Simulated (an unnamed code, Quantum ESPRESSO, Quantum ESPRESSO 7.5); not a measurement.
# Zr(0001), 6 layers: vacuum level and surface dipole

Aim: the work function of each face of Zr(0001), 6 layers, and how it moves with functional, pseudopotentials and boundary condition.

Calculated with Quantum ESPRESSO 7.5; plane-wave DFT, PBE, GBRV ultrasoft pseudopotentials (geometry and cross-check by the unnamed code with PAW datasets; geometry under PBE).

Experimental background.

“Anisotropic work function of elemental crystals” (2019, arxiv:1902.07811) quotes from earlier work for Zr (polycrystalline sample, no single face): work function, loosely compared (polycrystalline sample, no single face) 4.05 eV.

## 1. The starting structure

The cell holds 6 atoms: 6 Zr. Its edges and angles: a = 3.230 Å, b = 3.230 Å, c = 28.863 Å, α = 90.0°, β = 90.0°, γ = 60.0°. It derives from Zr. Vacuum lies along c.

## 2. Geometry from the unnamed code

The geometry comes first, from a plane-wave PAW code, so that the later runs on this slab share one structure.

input.yaml reads:

```yaml
crystal:
  lattice:
    - [3.23, 0.0, 0.0]
    - [1.615, 2.7972620542, 0.0]
    - [0.0, 0.0, 28.863475]
  atoms:
    - { symbol: Zr, position: [0.6666666667, 0.6666666667, 0.2771669038] }
    - { symbol: Zr, position: [0.0, 0.0, 0.3663001423] }
    - { symbol: Zr, position: [0.6666666667, 0.6666666667, 0.4554333808] }
    - { symbol: Zr, position: [0.0, 0.0, 0.5445666192] }
    - { symbol: Zr, position: [0.6666666667, 0.6666666667, 0.6336998577] }
    - { symbol: Zr, position: [0.0, 0.0, 0.7228330962] }
kpoints:
  mp_grid: { grid: [12, 12, 1] }
hamiltonian:
  xc: pbe
scf:
  occupations: { method: fermi_dirac, width: 0.1 }
  convergence: { dr2_threshold: 1.0e-08 }
efield:
  axis: 3
  dipole_correction: true
  ramp_position: 0.97
  ramp_width: 0.04
relax:
  f_tol: 0.01
  constraints: [{ sites: [2, 3] }]
output:
  write_potential: true
  write_density: true
  volumetric_format: npy
```

Run with:

```bash
$ dft run input.yaml --threads 4 --pin off --max-ram 8192MiB --backend cpu --events-out ev --progress --plain --runs-dir out
```

Numbers of over 12 decimals in the logs are rounded to 6 here.

What it wrote:

```text
Engine: dft, x86_64-unknown-linux-gnu
Pseudopotentials: kind: paw
Pseudopotential: Zr, paw, valence charge 12, recommended cutoff 420 eV (normal), Zr.paw
Functional definition: PBE
  parameter kappa = 0.804
  parameter beta = 0.066725
  exchange = pbe_x(kappa = kappa, mu = beta*pi^2/3)
  correlation = pbe_c(beta = beta)
Crystal: 6 atoms, lattice volume = 260.786 Å³
Basis set: ecut = 420 eV, 5173 PW (Γ), exchange–correlation on 48×48×400 points (8 copies of the dense FFT grid, shifted against one another)
Bands: 44, of which v1, the nominal top of the filled ones, is band 36 counted from 1 (35 counted from 0)
Symmetry: 6 space group operations
k-points: 19 of 144 (time reversal used)
Non-local potential: Zr, projectors of the file, l = 0: 3, l = 1: 2, l = 2: 2, l = 3: 2
PAW form: soft (Blöchl's): semilocal exchange-correlation on the pseudo side does not see the compensation charge
PAW one-centre angular grid: Zr, 590 points (default); XC on 64 Gauss nodes
Initial density: superposition of atomic densities (neutral atoms: chi_scale 0, normalization atom), corrected by the library's trained network
Initial wavefunctions: pseudopotential atomic-orbital guess
Functional: x = pbe(κ = 0.804, μ = 0.219515), c = pbe(β = 0.066725)
SCF iter   1: F=—  HF=-25101.279298 eV  |F-HF|=—  |Δ(HF+E_count)|=         —  Δρ=5.10e-3  dr2=2.10e0  ethr=1.77e-3  p=-0.002 e·Å  D=-1.09e-3 V/Å  ΔV_dip=0.03 eV  dr2_dipole=2.27e-2  V_vac-E_F(+/−)=4.17/4.14 eV  ⟨swp⟩=8.4  Hψ=3717  notcnv=0
efield: sawtooth ramp at fractional position 0.9700 (set: `efield.ramp_position`, or a place that a band, a saddle search or an elastic batch's reference lends), width 0.0400; the density the first Hamiltonian is built on has a dipole p = -0.002 e·Å; the dipole correction subtracts the counter field D = -1.09e-3 V/Å, which shifts the + side's vacuum level by +0.03 eV against the − side's; the planar-averaged density in the ramp window peaks in size at 6.8e-5 e/Å³
preconditioner: auto → LDOS  [metal: Δε(μ)=0.023 eV  Ē_g=2.398 eV  σ=0.100 eV  W_gap=0.06  n_scr=20 (ndim 8)  ℏωp=11.3 eV  f_vac=0.405  D(μ)=9.29/eV (n_scr^D=88)  β→1.0]
SCF iter   2: F=—  HF=-25101.261155 eV  |F-HF|=—  |Δ(HF+E_count)|=   1.81e-2  Δρ=1.03e-3  dr2=6.47e-3  ethr=1.77e-3  p=-0.000 e·Å  D=-4.70e-5 V/Å  ΔV_dip=0.00 eV  dr2_dipole=2.20e-5  V_vac-E_F(+/−)=4.16/4.15 eV  ⟨swp⟩=1.0  Hψ=988  notcnv=0
SCF iter   3: F=—  HF=-25101.261953 eV  |F-HF|=—  |Δ(HF+E_count)|=   7.98e-4  Δρ=3.87e-4  dr2=1.86e-3  ethr=8.98e-6  p=-0.000 e·Å  D=-3.15e-5 V/Å  ΔV_dip=0.00 eV  dr2_dipole=7.43e-7  V_vac-E_F(+/−)=4.18/4.18 eV  ⟨swp⟩=2.2  Hψ=1409  notcnv=0
SCF iter   4: F=—  HF=-25101.261920 eV  |F-HF|=—  |Δ(HF+E_count)|=   3.28e-5  Δρ=1.38e-4  dr2=1.59e-4  ethr=2.59e-6  p=-0.000 e·Å  D=-1.28e-5 V/Å  ΔV_dip=0.00 eV  dr2_dipole=6.74e-8  V_vac-E_F(+/−)=4.19/4.19 eV  ⟨swp⟩=2.2  Hψ=1438  notcnv=0
SCF iter   5: F=—  HF=-25101.261927 eV  |F-HF|=—  |Δ(HF+E_count)|=   7.02e-6  Δρ=4.72e-5  dr2=8.97e-6  ethr=2.21e-7  p=-0.000 e·Å  D=-5.90e-6 V/Å  ΔV_dip=0.00 eV  dr2_dipole=1.04e-8  V_vac-E_F(+/−)=4.19/4.19 eV  ⟨swp⟩=2.3  Hψ=1427  notcnv=0
SCF iter   6: F=—  HF=-25101.261587 eV  |F-HF|=—  |Δ(HF+E_count)|=   3.40e-4  Δρ=1.78e-5  dr2=2.71e-6  ethr=1.25e-8  p=-0.000 e·Å  D=-1.34e-6 V/Å  ΔV_dip=0.00 eV  dr2_dipole=5.31e-10  V_vac-E_F(+/−)=4.19/4.19 eV  ⟨swp⟩=2.5  Hψ=1455  notcnv=0
SCF iter   7: F=—  HF=-25101.261588 eV  |F-HF|=—  |Δ(HF+E_count)|=   4.62e-7  Δρ=5.63e-6  dr2=1.64e-7  ethr=3.76e-9  p=0.000 e·Å  D=5.17e-7 V/Å  ΔV_dip=-0.00 eV  dr2_dipole=3.53e-14  V_vac-E_F(+/−)=4.19/4.19 eV  ⟨swp⟩=2.1  Hψ=1198  notcnv=0
SCF iter   8: F=—  HF=-25101.261588 eV  |F-HF|=—  |Δ(HF+E_count)|=   5.51e-8  Δρ=1.82e-6  dr2=1.96e-8  ethr=2.27e-10  p=0.000 e·Å  D=1.48e-6 V/Å  ΔV_dip=-0.00 eV  dr2_dipole=2.55e-11  V_vac-E_F(+/−)=4.19/4.19 eV  ⟨swp⟩=2.7  Hψ=1557  notcnv=0
SCF iter   9: F=-25101.261588 eV  HF=-25101.261588 eV  |F-HF|=3.17e-9  |Δ(HF+E_count)|=   1.28e-8  Δρ=6.94e-7  dr2=5.61e-9  ethr=1.39e-11  p=0.000 e·Å  D=1.85e-6 V/Å  ΔV_dip=-0.00 eV  dr2_dipole=1.98e-12  V_vac-E_F(+/−)=4.19/4.19 eV  ⟨swp⟩=9.5  Hψ=6029  notcnv=0
SCF 1 converged in 9 iterations: F = -25101.261588 eV  dr2 = 5.61e-9
  greatest PAW one-centre occupation: 0.996 electrons in one spin orbital (limit 2), on the Zr atom at site 0 (counted from 0), in its partial waves of l = 0
relax step   1: F+E_penalty+E_count = -25101.26158773 eV  Δ(F+E_penalty+E_count) = +0.000e0 eV  max|allowed force component| = 5.389e-1 eV/Å  Δτ_max = 0.0000 Å  (9 SCF iters, accepted)
Initial density: handed on by an earlier stage of this run
Initial wavefunctions: those handed on with the density
iter 1 solved again at ethr=2.37e-3 eV; its pass at ethr=3.10e-3 eV (dr2=1.70e0 eV) is discarded
SCF iter   1: F=—  HF=-25101.460562 eV  |F-HF|=—  |Δ(HF+E_count)|=         —  Δρ=8.66e-3  dr2=1.88e0  ethr=2.37e-3  p=0.000 e·Å  D=1.80e-6 V/Å  ΔV_dip=-0.00 eV  dr2_dipole=6.36e-10  V_vac-E_F(+/−)=4.22/4.22 eV  ⟨swp⟩=1.0  Hψ=2995  notcnv=0
efield: sawtooth ramp at fractional position 0.9700 (set: `efield.ramp_position`, or a place that a band, a saddle search or an elastic batch's reference lends), width 0.0400; the density the first Hamiltonian is built on has a dipole p = 0.000 e·Å; the dipole correction subtracts the counter field D = 1.80e-6 V/Å, which shifts the + side's vacuum level by -0.00 eV against the − side's; the planar-averaged density in the ramp window peaks in size at 1.6e-6 e/Å³
preconditioner: auto → LDOS  [metal: Δε(μ)=0.069 eV  Ē_g=2.482 eV  σ=0.100 eV  W_gap=0.17  n_scr=20 (ndim 8)  ℏωp=11.3 eV  f_vac=0.417  D(μ)=7.08/eV (n_scr^D=20)  β→1.0]
SCF iter   2: F=—  HF=-25101.330087 eV  |F-HF|=—  |Δ(HF+E_count)|=   1.30e-1  Δρ=5.18e-3  dr2=3.62e-1  ethr=2.37e-3  p=0.000 e·Å  D=2.35e-5 V/Å  ΔV_dip=-0.00 eV  dr2_dipole=3.26e-8  V_vac-E_F(+/−)=3.97/3.97 eV  ⟨swp⟩=2.6  Hψ=1438  notcnv=0
SCF iter   3: F=—  HF=-25101.298474 eV  |F-HF|=—  |Δ(HF+E_count)|=   3.16e-2  Δρ=1.60e-3  dr2=2.21e-2  ethr=5.03e-4  p=0.000 e·Å  D=1.87e-5 V/Å  ΔV_dip=-0.00 eV  dr2_dipole=3.70e-9  V_vac-E_F(+/−)=4.10/4.10 eV  ⟨swp⟩=2.4  Hψ=1521  notcnv=0
SCF iter   4: F=—  HF=-25101.294697 eV  |F-HF|=—  |Δ(HF+E_count)|=   3.78e-3  Δρ=3.95e-4  dr2=6.04e-4  ethr=3.07e-5  p=0.000 e·Å  D=1.05e-5 V/Å  ΔV_dip=-0.00 eV  dr2_dipole=2.58e-10  V_vac-E_F(+/−)=4.10/4.10 eV  ⟨swp⟩=2.8  Hψ=1627  notcnv=0
SCF iter   5: F=—  HF=-25101.294900 eV  |F-HF|=—  |Δ(HF+E_count)|=   2.04e-4  Δρ=1.41e-4  dr2=1.25e-4  ethr=8.38e-7  p=0.000 e·Å  D=2.42e-6 V/Å  ΔV_dip=-0.00 eV  dr2_dipole=1.26e-10  V_vac-E_F(+/−)=4.11/4.11 eV  ⟨swp⟩=2.7  Hψ=1423  notcnv=0
[...]
SCF iter   4: F=—  HF=-25101.331813 eV  |F-HF|=—  |Δ(HF+E_count)|=   6.36e-4  Δρ=1.94e-4  dr2=2.16e-4  ethr=6.88e-6  p=0.000 e·Å  D=3.69e-6 V/Å  ΔV_dip=-0.00 eV  dr2_dipole=2.55e-10  V_vac-E_F(+/−)=4.19/4.19 eV  ⟨swp⟩=2.4  Hψ=1501  notcnv=0
SCF iter   5: F=—  HF=-25101.331857 eV  |F-HF|=—  |Δ(HF+E_count)|=   4.41e-5  Δρ=5.27e-5  dr2=2.23e-5  ethr=3.00e-7  p=0.000 e·Å  D=1.96e-6 V/Å  ΔV_dip=-0.00 eV  dr2_dipole=1.03e-12  V_vac-E_F(+/−)=4.18/4.18 eV  ⟨swp⟩=2.2  Hψ=1126  notcnv=0
SCF iter   6: F=—  HF=-25101.331868 eV  |F-HF|=—  |Δ(HF+E_count)|=   1.13e-5  Δρ=1.94e-5  dr2=2.49e-6  ethr=3.10e-8  p=0.000 e·Å  D=1.81e-6 V/Å  ΔV_dip=-0.00 eV  dr2_dipole=2.03e-11  V_vac-E_F(+/−)=4.18/4.18 eV  ⟨swp⟩=2.1  Hψ=1192  notcnv=0
SCF iter   7: F=—  HF=-25101.331526 eV  |F-HF|=—  |Δ(HF+E_count)|=   3.43e-4  Δρ=6.90e-6  dr2=5.48e-7  ethr=3.45e-9  p=0.000 e·Å  D=1.80e-6 V/Å  ΔV_dip=-0.00 eV  dr2_dipole=1.76e-11  V_vac-E_F(+/−)=4.18/4.18 eV  ⟨swp⟩=2.6  Hψ=1580  notcnv=0
SCF iter   8: F=—  HF=-25101.331526 eV  |F-HF|=—  |Δ(HF+E_count)|=   3.55e-8  Δρ=2.37e-6  dr2=4.06e-8  ethr=7.61e-10  p=0.000 e·Å  D=1.80e-6 V/Å  ΔV_dip=-0.00 eV  dr2_dipole=1.08e-12  V_vac-E_F(+/−)=4.18/4.18 eV  ⟨swp⟩=2.8  Hψ=1508  notcnv=0
SCF iter   9: F=-25101.331526 eV  HF=-25101.331526 eV  |F-HF|=3.87e-9  |Δ(HF+E_count)|=   1.51e-8  Δρ=9.15e-7  dr2=9.88e-9  ethr=1.39e-11  p=0.000 e·Å  D=1.79e-6 V/Å  ΔV_dip=-0.00 eV  dr2_dipole=2.36e-12  V_vac-E_F(+/−)=4.18/4.18 eV  ⟨swp⟩=9.7  Hψ=5983  notcnv=0
SCF 3 converged in 9 iterations: F = -25101.331526 eV  dr2 = 9.88e-9
relax step   3: F+E_penalty+E_count = -25101.33152565 eV  Δ(F+E_penalty+E_count) = -3.696e-2 eV  max|allowed force component| = 5.989e-2 eV/Å  Δτ_max = 0.0750 Å  (9 SCF iters, accepted)
SCF iter   1: F=—  HF=-25101.333400 eV  |F-HF|=—  |Δ(HF+E_count)|=         —  Δρ=6.20e-4  dr2=8.89e-3  ethr=1.29e-4  p=0.000 e·Å  D=1.78e-6 V/Å  ΔV_dip=-0.00 eV  dr2_dipole=1.39e-11  V_vac-E_F(+/−)=4.18/4.18 eV  ⟨swp⟩=1.9  Hψ=1266  notcnv=0
efield: sawtooth ramp at fractional position 0.9700 (set: `efield.ramp_position`, or a place that a band, a saddle search or an elastic batch's reference lends), width 0.0400; the density the first Hamiltonian is built on has a dipole p = 0.000 e·Å; the dipole correction subtracts the counter field D = 1.78e-6 V/Å, which shifts the + side's vacuum level by -0.00 eV against the − side's; the planar-averaged density in the ramp window peaks in size at 1.4e-6 e/Å³
preconditioner: auto → LDOS  [metal: Δε(μ)=0.033 eV  Ē_g=2.433 eV  σ=0.100 eV  W_gap=0.08  n_scr=20 (ndim 8)  ℏωp=11.3 eV  f_vac=0.409  D(μ)=7.93/eV (n_scr^D=62)  β→1.0]
SCF iter   2: F=—  HF=-25101.332834 eV  |F-HF|=—  |Δ(HF+E_count)|=   5.66e-4  Δρ=3.47e-4  dr2=1.97e-3  ethr=1.23e-5  p=0.000 e·Å  D=1.32e-6 V/Å  ΔV_dip=-0.00 eV  dr2_dipole=4.10e-10  V_vac-E_F(+/−)=4.16/4.16 eV  ⟨swp⟩=2.0  Hψ=1192  notcnv=0
SCF iter   3: F=—  HF=-25101.332718 eV  |F-HF|=—  |Δ(HF+E_count)|=   1.17e-4  Δρ=1.04e-4  dr2=9.73e-5  ethr=2.74e-6  p=0.000 e·Å  D=1.65e-6 V/Å  ΔV_dip=-0.00 eV  dr2_dipole=1.99e-12  V_vac-E_F(+/−)=4.17/4.17 eV  ⟨swp⟩=2.5  Hψ=1467  notcnv=0
SCF iter   4: F=—  HF=-25101.332707 eV  |F-HF|=—  |Δ(HF+E_count)|=   1.10e-5  Δρ=2.91e-5  dr2=3.99e-6  ethr=1.35e-7  p=0.000 e·Å  D=1.63e-6 V/Å  ΔV_dip=-0.00 eV  dr2_dipole=1.18e-13  V_vac-E_F(+/−)=4.17/4.17 eV  ⟨swp⟩=2.3  Hψ=1471  notcnv=0
SCF iter   5: F=—  HF=-25101.332364 eV  |F-HF|=—  |Δ(HF+E_count)|=   3.42e-4  Δρ=7.71e-6  dr2=5.56e-7  ethr=5.54e-9  p=0.000 e·Å  D=1.66e-6 V/Å  ΔV_dip=-0.00 eV  dr2_dipole=1.55e-11  V_vac-E_F(+/−)=4.17/4.17 eV  ⟨swp⟩=2.7  Hψ=1413  notcnv=0
SCF iter   6: F=—  HF=-25101.332364 eV  |F-HF|=—  |Δ(HF+E_count)|=   1.60e-7  Δρ=3.13e-6  dr2=8.24e-8  ethr=7.72e-10  p=0.000 e·Å  D=1.69e-6 V/Å  ΔV_dip=-0.00 eV  dr2_dipole=5.34e-13  V_vac-E_F(+/−)=4.17/4.17 eV  ⟨swp⟩=2.3  Hψ=1298  notcnv=0
SCF iter   7: F=-25101.332364 eV  HF=-25101.332364 eV  |F-HF|=1.51e-9  |Δ(HF+E_count)|=   1.10e-8  Δρ=1.02e-6  dr2=8.09e-9  ethr=1.39e-11  p=0.000 e·Å  D=1.71e-6 V/Å  ΔV_dip=-0.00 eV  dr2_dipole=4.45e-13  V_vac-E_F(+/−)=4.17/4.17 eV  ⟨swp⟩=7.3  Hψ=6225  notcnv=0
SCF 4 converged in 7 iterations: F = -25101.332364 eV  dr2 = 8.09e-9
relax step   4: F+E_penalty+E_count = -25101.33236429 eV  Δ(F+E_penalty+E_count) = -8.386e-4 eV  max|allowed force component| = 2.801e-3 eV/Å  Δτ_max = 0.0113 Å  (7 SCF iters, accepted)
NSCF: frozen V_eff on 19 k-points
the band table was solved once a step of the walk had ended and its energy, with any forces and stress, was formed, with the checks that follow a solve (3566 applications of the Hamiltonian). They found nothing against the state; the energy, forces and stress were not computed again (output.eigenvalues in the input reference)
WARN: The output density's exchange-correlation potential varies sharply where the density is thin. Do not read a vacuum level from v_tot or v_xc, or from such a field of the output density. On a cell that repeats whose density bears no net charge and no dipole along the vacuum's axis use v_es (v_loc + v_h of the components); under efield.dipole_correction with no amplitude use v_es + v_field, which holds any externa [...]
SCF converged after 7 iterations
Free energy (F): -25101.332364 eV
Harris-Foulkes:  -25101.332364 eV  (|F-HF|=1.51e-9)
Internal energy: -25101.064847 eV  (E = F + TS)
E sigma→0 (E₀):  -25101.198606 eV
Entropy (-TS):   -0.267517 eV (-44.586 meV/atom)
Fermi energy:    5.654121 eV
Dipole field:    D = 0.000002 V/Å  (p = 0.000004 e·Å, saw-weighted, corrected)
Work function:   Φ+ = 4.1721 eV   Φ− = 4.1722 eV
Levels:          The Fermi level and band energies are counted from a zero that moves with the ramp; work functions are not
--- Per-component energies (eV) ---
  E_band       = -1180.292603
  E_kinetic    = 1992.752714
  E_local      = -59366.726458  (includes V_loc(G=0)·N_el)
  E_nonlocal   = 484.910443
  E_hartree    = 28666.604572
  E_xc         = -966.310330
  E_vxc        = -1140.682527  (∫ρ·V_xc dr)
  E_paw        = -17725.048361  (= ΣΔE_a)
  E_vpaw       = -483.769673  (= ΣTr[D̂ρ^β])
  E_aug_tail   = 0.000147  (compensation charges beyond the density's cutoff)
  E_efield     = 0.000000  (sawtooth field / dipole correction)
  E_vefield    = -0.000052  (∫n·V_field dr)
  E_ewald      = 21812.752426
  E_smearing   = -0.267517  (= −TS)
  E_closure    = 0.000000  (closes the sum)
  Σ components = -25101.332364   (vs F -25101.332364, Δ=0.00e0)
--- Forces (eV/Å), atoms counted from 1 ---
  atom   1  Zr    -0.00000000    -0.00000000    -0.00154858
  atom   2  Zr    -0.00000000     0.00000000     0.00280086
  atom   3  Zr     0.00000000    -0.00000000    -0.05122521
  atom   4  Zr     0.00000000     0.00000000     0.05122366
  atom   5  Zr    -0.00000000    -0.00000000    -0.00280003
  atom   6  Zr    -0.00000000     0.00000000     0.00154942
  max |Σ_I F_I| component: 1.19e-7 eV/Å
--- Band table (eV; the first three rows and the last of 19) ---
  k-point 0: bands = [... 32 lower, 6.0661, 6.0677, 6.3921, 6.3921, 6.3928, 6.3928, 6.4391, 6.4920, ... 4 higher]
  k-point 1: bands = [... 32 lower, 5.8691, 5.8959, 6.0363, 6.2153, 6.2551, 6.5030, 6.5226, 6.5471, ... 4 higher]
  k-point 2: bands = [... 32 lower, 5.3792, 5.4722, 5.6231, 5.8220, 5.8424, 6.1072, 6.3988, 6.4670, ... 4 higher]
  k-point 18: bands = [... 32 lower, 4.5900, 4.8245, 4.8245, 5.6765, 5.6765, 5.7809, 5.7886, 5.8002, ... 4 higher]
--- Relaxed structure (4 steps of the walk, 4 accepted, 0 SCFs on fresh bases) ---
  F+E_penalty+E_count = -25101.33236429 eV   max|allowed force component| = 2.801e-3 eV/Å
  atoms:
    - { symbol: Zr, position: [0.666667, 0.666667, 0.279629] }
    - { symbol: Zr, position: [4.3124593187066333e-19, -8.624918637413267e-19, 0.364041] }
    - { symbol: Zr, position: [0.666667, 0.666667, 0.455433] }
    - { symbol: Zr, position: [0.0, 0.0, 0.544567] }
    - { symbol: Zr, position: [0.666667, 0.666667, 0.635959] }
    - { symbol: Zr, position: [4.70064426587844e-19, -9.401288531756886e-19, 0.720371] }
```

Elapsed: 14 s, on 4 threads of Intel Xeon Platinum 8488C (Sapphire Rapids), shared host; peak memory 0.73 GiB.

The steps of the relaxation:

| step | energy less that of the first step (eV) | largest force component (eV/Å) |
| --- | --- | --- |
| 1 | 0.0000 | 0.5389 |
| 2 | -0.0330 | 0.4724 |
| 3 | -0.0699 | 0.0599 |
| 4 | -0.0708 | 0.0028 |

The atoms that moved most (Å):

| atom | dx | dy | dz | length |
| --- | --- | --- | --- | --- |
| Zr6 | 0.000 | 0.000 | -0.071 | 0.071 |
| Zr1 | 0.000 | 0.000 | 0.071 | 0.071 |
| Zr2 | 0.000 | 0.000 | -0.065 | 0.065 |
| Zr5 | 0.000 | 0.000 | 0.065 | 0.065 |

The relaxation lowers the energy by 12 meV an atom. Held were the atoms numbered 3 and 4; the forces quoted are those on the free ones.

Read from the output:

- free energy: -25101.3324 eV
- energy at zero smearing: -25101.1986 eV
- smearing term TS: 0.2675 eV
- Fermi energy: 5.654 eV
- symmetry operations: 6
- work function of the upper face: 4.172 eV
- work function of the lower face: 4.172 eV
- dipole along the normal: 3.60e-6 e·Å

(Part 1 of 6 ends here.)

[Logs are printed without paths, hosts, clocks, repeated set-up lines and the standing remarks that a program may print on its own settings, such as how far it seeks lower states.]

[Hosts, paths, dates, database ids (printed as entryN), source tags and the programs' standing remarks are cut or masked in the printed files.]

[Maps of the electrostatic potential energy from the unnamed code leave out the sawtooth potential of an applied field or a dipole correction, so their vacuum need not be flat; planar profiles and work functions include it.]
